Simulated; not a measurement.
# SrFeO3: parallel and opposed starts, part 2 of 2

A self-consistent run ends on one state, which hangs on the start. Several orders of SrFeO3 are therefore started and their energies compared.

Plane-wave spin-polarised DFT; first run at PBEsol with U = 4.5 eV on Fe d; each input names its own settings.

So far, largest site moment (μB): step 2 (order 1, typed as ferro +) 3.41; step 3 (run 2 (antiferro q=(1/2,1/2,1/2) +−)) 3.30.

### Step 4. Start 3: antiferro q=(0,1/2,1/2) +− (continued)

Level of this step: PBEsol with U = 4.5 eV on Fe d; plane-wave spin-polarised DFT, collinear, default PAW files, self-consistent single point.

Site moment by atom:

```csv
atom,site moment (μB)
Sr1,0.00
Sr2,0.00
Fe3,3.32
Fe4,-3.32
O5,0.04
O6,-0.04
O7,0.00
O8,0.00
O9,0.00
O10,0.00
```

The run ends antiferromagnetic, with moments up to 3.32 μB, 36.8 meV an atom above the first run in free energy.

### Step 5. Run 4 (antiferro q=(0,0,1/2) +−)

The shells start from the occupation matrices of the lowest run so far, in the hope that the orders share one orbital state.

This order needs a doubled cell of 10 atoms.

This run holds the same structure in another cell (b 7.658 → 3.829 Å, c 5.415 → 7.658 Å, α 45.0 → 90.0°).

File input.yaml:

```yaml
crystal:
  lattice:
    - [3.8288137933, 0.0, 0.0]
    - [0.0, 3.8288137933, 0.0]
    - [0.0, 0.0, 7.6576275866]
  atoms:
    - { symbol: Sr, position: [0.0, 0.0, 0.0] }
    - { symbol: Sr, position: [0.0, 0.0, 0.5] }
    - { symbol: Fe, position: [0.5, 0.5, 0.25], spin: 4.0 }
    - { symbol: Fe, position: [0.5, 0.5, 0.75], spin: -4.0 }
    - { symbol: O, position: [0.0, 0.5, 0.25] }
    - { symbol: O, position: [0.0, 0.5, 0.75] }
    - { symbol: O, position: [0.5, 0.0, 0.25] }
    - { symbol: O, position: [0.5, 0.0, 0.75] }
    - { symbol: O, position: [0.5, 0.5, 0.0] }
    - { symbol: O, position: [0.5, 0.5, 0.5] }
magnetization:
  spin_polarized: true
kpoints:
  mp_grid: { grid: [8, 8, 4] }
hamiltonian:
  xc: pbesol
  hubbard:
    occupation_matrices:
      a1_more:
        matrix:
          - [0.8749, 0.0, 0.0, 0.0, 0.0]
          - [0.0, 0.9972, 0.0, 0.0, 0.0]
          - [0.0, 0.0, 0.9972, 0.0, 0.0]
          - [0.0, 0.0, 0.0, 0.8749, 0.0]
          - [0.0, 0.0, 0.0, 0.0, 0.9972]
      a1_less:
        matrix:
          - [0.2989, 0.0, 0.0, 0.0, 0.0]
          - [0.0, 0.1797, 0.0, 0.0, 0.0]
          - [0.0, 0.0, 0.1797, 0.0, 0.0]
          - [0.0, 0.0, 0.0, 0.2989, 0.0]
          - [0.0, 0.0, 0.0, 0.0, 0.1797]
    sites:
      - { site: 2, l: d, u_eff: 4.5, starting_ns: [{ spin: up, occupation_matrix: a1_more }, { spin: down, occupation_matrix: a1_less }] }
      - { site: 3, l: d, u_eff: 4.5, starting_ns: [{ spin: up, occupation_matrix: a1_less }, { spin: down, occupation_matrix: a1_more }] }
scf:
  occupations: { method: fermi_dirac, width: 0.02 }
  lower_state_search: "off"
checkpoint:
  write: ground.run
  compress: false
  write_wavefunctions: false
  write_every: 100000
```

Run with:

```
$ dft run input.yaml --threads 4 --pin off --max-ram 15360MiB --backend cpu --events-out ev --progress --plain --runs-dir out
```

Numbers of over 12 decimals in the logs are rounded to 6 here.

The log of the run:

```text
[...]
Crystal: 10 atoms, lattice volume = 112.259 Å³
Basis set: ecut = 420 eV, 2153 PW (Γ)
Bands: 58, of which v1, the nominal top of the filled ones, is band 44 counted from 1 (43 counted from 0)
Symmetry: 16 space group operations
[...]
k-points: 45 of 256
[...]
Starting moments: Σ|m| = 8 μB on 2 of 10 sites
[...]
Free energy (F): -19246.796619 eV
[...]
Internal energy: -19246.793554 eV  (E = F + TS)
E sigma→0 (E₀):  -19246.795086 eV
Entropy (-TS):   -0.003065 eV (-0.306 meV/atom)
Fermi energy:    10.583310 eV
[...]
--- Specified on-site occupations, and those of the state reported ---
  electrons in the specified blocks: 11.7566 specified, 11.7978 found
[...]
Occupation matrices written to <dir>
[key lines of the parts left out:]
SCF converged after 16 iterations
Magnetization: 0.0000 μB (44.0000 up, 44.0000 down)
```

Elapsed: 7.2 s, on 4 threads of Arm Neoverse V2, shared host; peak memory 0.79 GiB.

The run ends antiferromagnetic, with moments up to 3.36 μB, 17.4 meV an atom above the first run in free energy.

### Step 6. Ranking

Lowest of the starts tried; no proof of the ground state. Ranking, by row:

```
                 typed order        final state  order kept  energy over the lowest (meV an atom)  energy (meV a magnetic atom)  largest moment (μB)  net moment (μB a cell)  atoms
                     ferro +      ferromagnetic         yes                                     0                             0                3.409                       4      5
    antiferro q=(0,0,1/2) +-  antiferromagnetic         yes                                 17.45                         87.22                3.356                       0     10
  antiferro q=(0,1/2,1/2) +-  antiferromagnetic         yes                                 36.78                         183.9                3.321                       0     10
antiferro q=(1/2,1/2,1/2) +-  antiferromagnetic         yes                                 70.07                         350.3                3.296                       0     10
```

### Step 7. Against a Heisenberg model

Couplings from a run on the lowest state (constrained moments), the nearest shells, then any above a tenth of the largest J:

```csv
pair,distance (Å),mean J (meV),range within the shell (meV)
Fe–Fe,3.83,20.7,0
Fe–Fe,5.41,-1.70,0
Fe–Fe,6.63,0.0859,0
Fe–Fe,7.66,2.85,0
Fe–Fe,8.56,-0.195,0
Fe–Fe,9.38,0.0138,0
```

With E = −Σ J e·e over ordered pairs, summed pair by pair out to 10.83 Å, the orders cost (meV a magnetic atom):

```csv
typed order,self-consistent,from the couplings
ferro +,0.0,0.0
"antiferro q=(0,0,1/2) +-",87.2,54.3
"antiferro q=(0,1/2,1/2) +-",183.9,132.8
"antiferro q=(1/2,1/2,1/2) +-",350.3,240.8
```

### Step 8. Results

```json
{"lowest state found": "ferromagnetic (typed ferro +)", "largest site moment in that state": "3.41 μB", "net moment a cell in that state": "4 μB", "next state": "antiferromagnetic, 87.2 meV a magnetic atom higher"}
```

What this shows: Of the runs that finished, the ferromagnetic state from the start «ferro +» lies lowest, with moments up to 3.41 μB, 87 meV a magnetic atom below the next, an antiferromagnetic state. The moments on Fe change by no more than 4 % between the orders, so they keep their size. The couplings rank the orders as the self-consistent runs do; the largest miss is 110 meV, on an order at 350 meV.

**Limits.** Only free energies at a smearing of 0.02 eV are compared; with states at the Fermi level the differences shift at zero width. Only 4 distinct collinear end states were compared; further patterns, canted and longer-period orders are not in the ranking. Computed site moments are spin alone, inside a sphere; measured ones hold the orbital part as well. The cell is a computed entry of a database, at its computed volume; whether it is the phase that this substance takes at low temperature was not checked, so the results belong to this structure alone.

Calculation against experiment:

| quantity | measured | PBEsol with U = 4.5 eV on Fe d |
| --- | --- | --- |
| moment (Fe) (μB) | 2.96 | 3.41 (+15.2 %) |

Measured values from arxiv:1207.0921 (2012).

**Verdict.** The moment is off by +15.2 %. No cell relaxation is part of this session.

[Logs and program files are shortened in this print: banners, set-up blocks, solver, clock and traceback lines can be left out without a mark of their own.]

[Logs are printed without paths, hosts, clocks, repeated set-up lines and the standing remarks that a program may print on its own settings, such as how far it seeks lower states.]

[Hosts, paths, dates, database ids (printed as entryN), source tags and the programs' standing remarks are cut or masked in the printed files.]

[Where a cell is said to come from a database of computed structures, the database is the Materials Project.]
